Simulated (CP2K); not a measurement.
**Near-edge X-ray absorption of nitrogen by TDDFT**

Aim: the absorption lines of gas-phase nitrogen (N K edge), atom by atom, and how they depend on functional, basis and the core-level correction. Measured (x-ray absorption, literature calibration value, quoted in K-shell x-ray spectroscopy of atomic nitrogen, arxiv:1203.4250, 2012): N 1s → π*, v = 0 at 400.868 eV.

Calculated with CP2K 2026.2; linear-response TDDFT with core-valence separation, all-electron GAPW.

**1. The starting structure**

Bond lengths: N1–N2 1.460 Å.

**2. Geometry**

The start structure is a rough guess, built from the bonding pattern.

Contents of run.inp:

```
&GLOBAL
  PROJECT mol
  RUN_TYPE GEO_OPT
  PRINT_LEVEL LOW
  PREFERRED_DIAG_LIBRARY SCALAPACK
&END GLOBAL
&MOTION
  &GEO_OPT
    OPTIMIZER BFGS
    MAX_ITER 60
    MAX_FORCE 6.0E-4
    MAX_DR 6.0E-3
    RMS_DR 3.0E-3
  &END GEO_OPT
&END MOTION
&FORCE_EVAL
  &DFT
    BASIS_SET_FILE_NAME BASIS_MOLOPT_UZH
    POTENTIAL_FILE_NAME POTENTIAL_UZH
    CHARGE 0
    &MGRID
      CUTOFF 320
      REL_CUTOFF 40
    &END MGRID
    &SCF
      EPS_SCF 1.0E-6
      MAX_SCF 60
    &END SCF
    &XC
      &XC_FUNCTIONAL PBE
      &END XC_FUNCTIONAL
    &END XC
  &END DFT
  &SUBSYS
    &CELL
      ABC 9 9 9
      PERIODIC XYZ
    &END CELL
    &TOPOLOGY
      &CENTER_COORDINATES
      &END CENTER_COORDINATES
    &END TOPOLOGY
    &COORD
      N     0.730000    0.000000    0.000000
      N    -0.730000    0.000000    0.000000
    &END COORD
    &KIND N
      BASIS_SET TZV2P-MOLOPT-PBE-GTH-q5
      POTENTIAL GTH-PBE-q5
    &END KIND
  &END SUBSYS
&END FORCE_EVAL
```

On the command line:

```console
> OMP_NUM_THREADS=2 cp2k.psmp -i run.inp -o run.out
```

Numbers of over 12 decimals in the logs are rounded to 6 here.

Output:

```text
 [... set-up and first SCF ...]
    11 DIIS/Diag.  0.92E-06    0.2     0.00000031       -19.7548587044 -8.16E-12
  *** SCF run converged in    11 steps ***
  Electronic density on regular grids:         -9.9999999997        0.0000000003
  Core density on regular grids:                9.9999999996       -0.0000000004
  Total charge density on r-space grids:       -0.0000000002
  Total charge density g-space grids:          -0.0000000002
  Overlap energy of the core charge distribution:               5.672e-11
[...]
Total charge density on r-space grids:       -0.0000000001
  Total charge density g-space grids:          -0.0000000001
  Overlap energy of the core charge distribution:               2.3072e-06
  Self energy of the core charge distribution:                -49.695023
  Core Hamiltonian energy:                                     14.218993
  Hartree energy:                                              20.468454
  Exchange-correlation energy:                                 -4.896966
  Total energy:                                               -19.904540
 ENERGY| Total FORCE_EVAL ( QS ) energy [hartree]            -19.904540
```

Wall time 25 s (2 threads of Arm Neoverse V2, shared host); peak memory 0.49 GiB.

The optimisation converged. Bond lengths (Å): N1–N2 1.106.

**3. N K edge, PBEh(45%), aug-cc-pVTZ**

One atom of each bonding pattern is excited: N1 (bonded to N), counted 2 times.

Contents of run.inp:

```
&GLOBAL
  PROJECT mol
  RUN_TYPE ENERGY
  PRINT_LEVEL LOW
  PREFERRED_DIAG_LIBRARY SCALAPACK
&END GLOBAL
&FORCE_EVAL
  &DFT
    BASIS_SET_FILE_NAME EMSL_BASIS_SETS
    POTENTIAL_FILE_NAME POTENTIAL
    AUTO_BASIS RI_XAS MEDIUM
    CHARGE 0
    &MGRID
      CUTOFF 300
      REL_CUTOFF 50
      NGRIDS 5
    &END MGRID
    &QS
      METHOD GAPW
    &END QS
    &POISSON
      PERIODIC NONE
      PSOLVER WAVELET
    &END POISSON
    &SCF
      SCF_GUESS ATOMIC
      EPS_SCF 1.0E-07
      MAX_SCF 60
    &END SCF
    &XC
      &XC_FUNCTIONAL
        &HYB_GGA_XC_PBEH
          _BETA 0.45
        &END HYB_GGA_XC_PBEH
      &END XC_FUNCTIONAL
      &HF
        FRACTION 0.45
        &MEMORY
          MAX_MEMORY 3600
        &END MEMORY
      &END HF
    &END XC
    &XAS_TDP
      &DONOR_STATES
        DEFINE_EXCITED BY_INDEX
        ATOM_LIST 1
        STATE_TYPES 1s
        N_SEARCH 2
        LOCALIZE
      &END DONOR_STATES
      TAMM_DANCOFF T
      N_EXCITED 30
      GRID N 150 200
      &KERNEL
        RI_REGION 3
        &XC_FUNCTIONAL
          &HYB_GGA_XC_PBEH
            _BETA 0.45
          &END HYB_GGA_XC_PBEH
        &END XC_FUNCTIONAL
        &EXACT_EXCHANGE
          FRACTION 0.45
        &END EXACT_EXCHANGE
      &END KERNEL
    &END XAS_TDP
    &LOCALIZE
    &END LOCALIZE
  &END DFT
  &SUBSYS
    &CELL
      ABC 10 10 10
      PERIODIC NONE
    &END CELL
    &TOPOLOGY
      &CENTER_COORDINATES
      &END CENTER_COORDINATES
    &END TOPOLOGY
    &COORD
      N     0.552905    0.000000    0.000000
      N    -0.552905   -0.000000   -0.000000
    &END COORD
    &KIND N
      BASIS_SET aug-cc-pVTZ
      POTENTIAL ALL
    &END KIND
  &END SUBSYS
&END FORCE_EVAL
```

Output:

```text
[banner, memory and clock lines left out]
 [... set-up lines ...]
 [... banner ...]
 TOTAL NUMBERS AND MAXIMUM NUMBERS
  Total number of            - Atomic kinds:                                   1
                             - Atoms:                                          2
                             - Shell sets:                                    26
                             - Shells:                                        28
                             - Primitive Cartesian functions:                 44
                             - Cartesian basis functions:                    110
                             - Spherical basis functions:                     92
  Maximum angular momentum of the orbital basis functions:                     3
 SCF PARAMETERS         Density guess:                                    ATOMIC
                        max_scf:                                              60
                        max_scf_history:                                       0
                        max_diis:                                              4
                        eps_scf:                                        1.00E-07
                        eps_scf_history:                                0.00E+00
                        eps_diis:                                       1.00E-01
                        eps_eigval:                                     1.00E-05
                        level_shift [a.u.]:                             0.000000
                        Mixing method:                           DIRECT_P_MIXING
                        No outer SCF
 Extrapolation method: initial_guess
 Number of electrons:                                                         14
 Number of occupied orbitals:                                                  7
 Number of molecular orbitals:                                                 7
 Number of orbital functions:                                                 92
 Number of independent orbital functions:                                     92
 SCF WAVEFUNCTION OPTIMIZATION
  Step     Update method      Time    Convergence         Total energy    Change
     1 P_Mix/Diag. 0.40E+00    2.2     0.28786089      -109.5845218274 -1.10E+02
     2 P_Mix/Diag. 0.40E+00    0.7     0.19084358      -109.4762351602  1.08E-01
     3 P_Mix/Diag. 0.40E+00    0.7     0.12431252      -109.4429427051  3.33E-02
     4 P_Mix/Diag. 0.40E+00    0.8     0.07986215      -109.4346081573  8.33E-03
     5 DIIS/Diag.  0.47E-02    0.7     0.05745263      -109.4338691890  7.39E-04
     6 DIIS/Diag.  0.19E-03    0.7     0.00054128      -109.4389184369 -5.05E-03
     7 DIIS/Diag.  0.23E-03    0.7     0.00027656      -109.4389184509 -1.40E-08
     8 DIIS/Diag.  0.61E-04    0.7     0.00001744      -109.4389184843 -3.34E-08
     9 DIIS/Diag.  0.15E-04    0.7     0.00000930      -109.4389184855 -1.20E-09
    10 DIIS/Diag.  0.14E-05    0.7     0.00000041      -109.4389184856 -1.07E-10
    11 DIIS/Diag.  0.82E-06    0.7     0.00000020      -109.4389184856 -5.97E-13
    12 DIIS/Diag.  0.68E-06    0.7     0.00000011      -109.4389184856 -5.68E-14
    13 DIIS/Diag.  0.12E-07    0.7     4.3894E-09      -109.4389184856 -2.98E-13
  *** SCF run converged in    13 steps ***
  Electronic density on regular grids:        -10.0246944303        3.9753055697
  Core density on regular grids:               14.0000000000        0.0000000000
  Hard and soft densities (Lebedev):          -49.4881283685      -45.5128274963
  Total Rho_soft + Rho1_hard - Rho1_soft      -13.9999953026
  Total charge density (r-space):               0.0000046974
  Total Rho_soft + Rho0_soft (g-space):         0.0000045944
  Overlap energy of the core charge distribution:               7.56529e-06
  Self energy of the core charge distribution:                -95.599153
  Core Hamiltonian energy:                                    -15.137368
  Hartree energy:                                              21.502092
  Exchange-correlation energy:                                 -2.862259
  Hartree-Fock Exchange energy:                                -5.891113
  GAPW| Exc from hard and soft atomic rho1:                    -4.798620
  GAPW| local Eh = 1 center integrals:                         -6.652504
  Total energy:                                              -109.438918
  !===========================================================================!
  !                              XAS TDP                                      !
  !    Starting TDDFPT driven X-rays absorption spectroscopy calculations     !
  !===========================================================================!
  # Create and initialize the XAS_TDP environment
 LOCALIZE| The spread relative to a set of orbitals is computed
 LOCALIZE| Orbitals to be localized: Those with index between          1 and        2
 LOCALIZE| Spread defined by the Berry phase operator
 LOCALIZE| Optimal unitary transformation generated by Jacobi algorithm
  XAS_TDP| Reference calculation: Restricted Closed-Shell Kohn-Sham
  XAS_TDP| Tamm-Dancoff Approximation (TDA): On
  XAS_TDP| Transition Dipole Representation: VELOCITY
  XAS_TDP| EPS_PGF_XAS: 1.0E-05 (= EPS_PGF_ORB)
  XAS_TDP| EPS_FILTER: 1.0E-10
  XAS_TDP| Radial Grid(s) Info: Kind,  na,  nr
                                   N, 150, 200
  XAS_TDP| RI Region's Radius:  3.00 Ang
  XAS_TDP| XC Kernel Functional(s) used for the kernel:
 [... set-up lines ...]
  XAS_TDP| Exact Exchange Kernel: Yes
  EXACT_EXCHANGE| Scale: 0.450
  EXACT_EXCHANGE| Potential : Coulomb
  EXACT_EXCHANGE| EPS_SCREENING: 1.0E-08
  XAS_TDP| Overlap matrix occupation:  1.00
  # Localizing core orbitals for better identification
    Spread Functional     sum_in -w_i ln(|z_in|^2)    sum_in w_i(1-|z_in|^2)
                          sum_in w_i(1-|z_in|^2)/n
    Initial Spread (Berry) :                 2.3687747126        2.2315105342
                                             1.1157552671
    Localization by iterative Jacobi rotation
    Localization  for spin   1 converged in      1 iterations
    Spread Functional     sum_in -w_i ln(|z_in|^2)    sum_in w_i(1-|z_in|^2)
                          sum_in w_i(1-|z_in|^2)/n
    Total Spread (Berry) :                   0.1419009182        0.1417155765
                                             0.0708577882
  # Diagonalize localized MOs wrt the KS matrix in the subspace of each excited
    atom for better donor state identification.
  # Assign the relevant subset of the    2  lowest energy MOs to excited atoms
                    Associated    Associated        Distance to   MO spread (Ang^2)
  Spin  MO index    atom index     atom kind    MO center (Ang)   -w_i ln(|z_ij|^2)
     1         2             1             N          2.294E-04           1.987E-02
  # Integrating the xc kernel on the atomic grids ...
      Excited atom, natoms in RI_REGION:
                 1                    2
  # Computing the RI 3-center Coulomb integrals ...
  # Computing the RI 3-center Exchange integrals for batch    1(/   1) of 1 atoms of kind: N
  # Start of calculations for donor state of type 1s for atom   1 of kind N
    The following localized MO(s) have been associated with the donor state(s)
    based on the overlap with the components of a minimal STO basis:
                                             Spin   MO index     overlap(sum)
                                                1          2          1.00672
    The next best overlap for spin 1 is 0.00000 for MO with index    1
    Mulliken population analysis retricted to the associated MO(s) yields:
                                                  Spin  MO index     charge
                                                     1         2      1.008
    Calculations done:
    First singlet XAS excitation energy (eV):                395.767607
  !===========================================================================!
  !     End of TDDFPT driven X-rays absorption spectroscopy calculations      !
  !===========================================================================!
 ENERGY| Total FORCE_EVAL ( QS ) energy [hartree]           -109.438918
```

The job ended after 16 s (2 threads; peak memory 1.1 GiB; 27 s of CPU time).

92 basis functions. The leading line of an atom is its first one with 35 % of the strongest within 2.5 eV of its lowest line over the strength cut. The first lines with a strength over 0.0015, states within 0.01 eV together:

```
                     atom  energy (eV)  states  strength, one atom
N1 (bonded to N), 2 alike       395.77       2              0.1293
                                402.03       1              0.0041
                                402.87       2              0.0075
                                404.84       2              0.0051
                                411.29       1              0.0206
                                412.43       2              0.0283
                                413.67       2              0.0116
```

On this uncorrected scale the thresholds (GW2X ionisation energy less its shift, from the run below) lie at N1 403.2 eV; lines above them are discretised continuum.

Broadened with Gaussians of full width 0.5 eV, alike atoms added (oscillator strength per eV; rows of zeros left out):

```
E (eV)    sum
395.00  0.001
395.25  0.026
395.50  0.220
395.75  0.481
396.00  0.268
396.25  0.038
396.50  0.001
401.50  0.001
401.75  0.007
402.00  0.015
402.25  0.009
402.50  0.008
402.75  0.024
403.00  0.023
403.25  0.006
404.00  0.001
404.25  0.003
404.50  0.007
404.75  0.018
405.00  0.014
405.25  0.003
407.00  0.001
407.25  0.001
```

**4. GW2X correction, N K edge**

Changed: GW2X switched on. The orbitals of the earlier run with this functional and basis are copied in, so most of the SCF is skipped.

run.inp: that of step 3 with these lines changed.

```diff
@@ -25,3 +25,3 @@
     &SCF
-      SCF_GUESS ATOMIC
+      SCF_GUESS RESTART
       EPS_SCF 1.0E-07
@@ -64,2 +64,4 @@
       &END KERNEL
+      &GW2X
+      &END GW2X
     &END XAS_TDP
```

Output:

```text
 [... SCF ...]
 Total energy:                                              -109.438918
 [...]
  # Start of calculations for donor state of type 1s for atom   1 of kind N
    The following localized MO(s) have been associated with the donor state(s)
    based on the overlap with the components of a minimal STO basis:
                                             Spin   MO index     overlap(sum)
                                                1          1          1.00672
    The next best overlap for spin 1 is 0.00000 for MO with index    1
    Mulliken population analysis retricted to the associated MO(s) yields:
                                                  Spin  MO index     charge
                                                     1         1      1.008
    - GW2X correction for donor MO with spin  1 and MO index    1:
                             iteration                convergence (eV)
                                     1                       14.628371
                                     2                        2.851182
                                     3                        0.042068
                                     4                        0.000008
      Final GW2X shift for this donor MO (eV):   5.295765
    Calculations done:
    First singlet XAS excitation energy (eV):                401.063372
    Ionization potentials for XPS (GW2X):                    408.458617
  !===========================================================================!
  !     End of TDDFPT driven X-rays absorption spectroscopy calculations      !
  !===========================================================================!
 ENERGY| Total FORCE_EVAL ( QS ) energy [hartree]           -108.978289
```

It took 7.2 s on 2 threads; peak memory 1 GiB; 12 s of CPU time.

The closing ENERGY line (-108.978 Ha) differs from the SCF total energy (-109.439 Ha); it is printed after the GW2X step and isn't used here.

Against PBEh(45%) in aug-cc-pVTZ, the leading line moves by +5.29 eV, to 401.06 eV.

```
atom  GW2X shift (eV)  core ionisation energy (eV)  leading line (eV)  term value (eV)
  N1             5.30                       408.46             401.06             7.40
```

**5. Another functional, N K edge**

Changed: functional from PBEh(45%) to PBE.

run.inp: that of step 3 with these lines changed.

```diff
@@ -31,12 +31,5 @@
       &XC_FUNCTIONAL
-        &HYB_GGA_XC_PBEH
-          _BETA 0.45
-        &END HYB_GGA_XC_PBEH
+        &PBE
+        &END PBE
       &END XC_FUNCTIONAL
-      &HF
-        FRACTION 0.45
-        &MEMORY
-          MAX_MEMORY 3600
-        &END MEMORY
-      &END HF
     &END XC
@@ -56,9 +49,5 @@
         &XC_FUNCTIONAL
-          &HYB_GGA_XC_PBEH
-            _BETA 0.45
-          &END HYB_GGA_XC_PBEH
+          &PBE
+          &END PBE
         &END XC_FUNCTIONAL
-        &EXACT_EXCHANGE
-          FRACTION 0.45
-        &END EXACT_EXCHANGE
       &END KERNEL
```

Output:

```text
 [... SCF ...]
 Total energy:                                              -109.449296
 [...]
  # Start of calculations for donor state of type 1s for atom   1 of kind N
    The following localized MO(s) have been associated with the donor state(s)
    based on the overlap with the components of a minimal STO basis:
                                             Spin   MO index     overlap(sum)
                                                1          2          1.01151
    The next best overlap for spin 1 is 0.00000 for MO with index    1
    Mulliken population analysis retricted to the associated MO(s) yields:
                                                  Spin  MO index     charge
                                                     1         2      1.013
    Calculations done:
    First singlet XAS excitation energy (eV):                381.799736
  !===========================================================================!
  !     End of TDDFPT driven X-rays absorption spectroscopy calculations      !
  !===========================================================================!
 ENERGY| Total FORCE_EVAL ( QS ) energy [hartree]           -109.449296
```

The job ended after 11 s (2 threads; peak memory 0.82 GiB; 18 s of CPU time).

Against PBEh(45%) in aug-cc-pVTZ, the leading line moves by -13.97 eV, to 381.80 eV; the strength of N1's goes from 0.1293 to 0.0787. The next line of N1 over the strength cut lies 2.75 eV higher, against 6.26.

**6. Another functional, N K edge**

Changed: functional from PBEh(45%) to PBE0.

run.inp: that of step 3 with these lines changed.

```diff
@@ -32,3 +32,2 @@
         &HYB_GGA_XC_PBEH
-          _BETA 0.45
         &END HYB_GGA_XC_PBEH
@@ -36,3 +35,3 @@
       &HF
-        FRACTION 0.45
+        FRACTION 0.25
         &MEMORY
@@ -57,3 +56,2 @@
           &HYB_GGA_XC_PBEH
-            _BETA 0.45
           &END HYB_GGA_XC_PBEH
@@ -61,3 +59,3 @@
         &EXACT_EXCHANGE
-          FRACTION 0.45
+          FRACTION 0.25
         &END EXACT_EXCHANGE
```

Output:

```text
 [... SCF ...]
 Total energy:                                              -109.442485
 [...]
  # Start of calculations for donor state of type 1s for atom   1 of kind N
    The following localized MO(s) have been associated with the donor state(s)
    based on the overlap with the components of a minimal STO basis:
                                             Spin   MO index     overlap(sum)
                                                1          2          1.00881
    The next best overlap for spin 1 is 0.00000 for MO with index    1
    Mulliken population analysis retricted to the associated MO(s) yields:
                                                  Spin  MO index     charge
                                                     1         2      1.010
    Calculations done:
    First singlet XAS excitation energy (eV):                389.667179
  !===========================================================================!
  !     End of TDDFPT driven X-rays absorption spectroscopy calculations      !
  !===========================================================================!
 ENERGY| Total FORCE_EVAL ( QS ) energy [hartree]           -109.442485
```

Elapsed: 14 s, on 2 threads; peak memory 1.1 GiB.

Against PBEh(45%) in aug-cc-pVTZ, the leading line moves by -6.10 eV, to 389.67 eV; the strength of N1's goes from 0.1293 to 0.1073. The next line of N1 over the strength cut lies 4.64 eV higher, against 6.26.

[end of part 1 of 3]

[Banner, clock and machine lines of the logs are left out without a mark of their own.]

[Logs are printed without paths, hosts, clocks, repeated set-up lines and the standing remarks that a program may print on its own settings, such as how far it seeks lower states.]

[Hosts, paths, dates, database ids (printed as entryN), source tags and the programs' standing remarks are cut or masked in the printed files.]
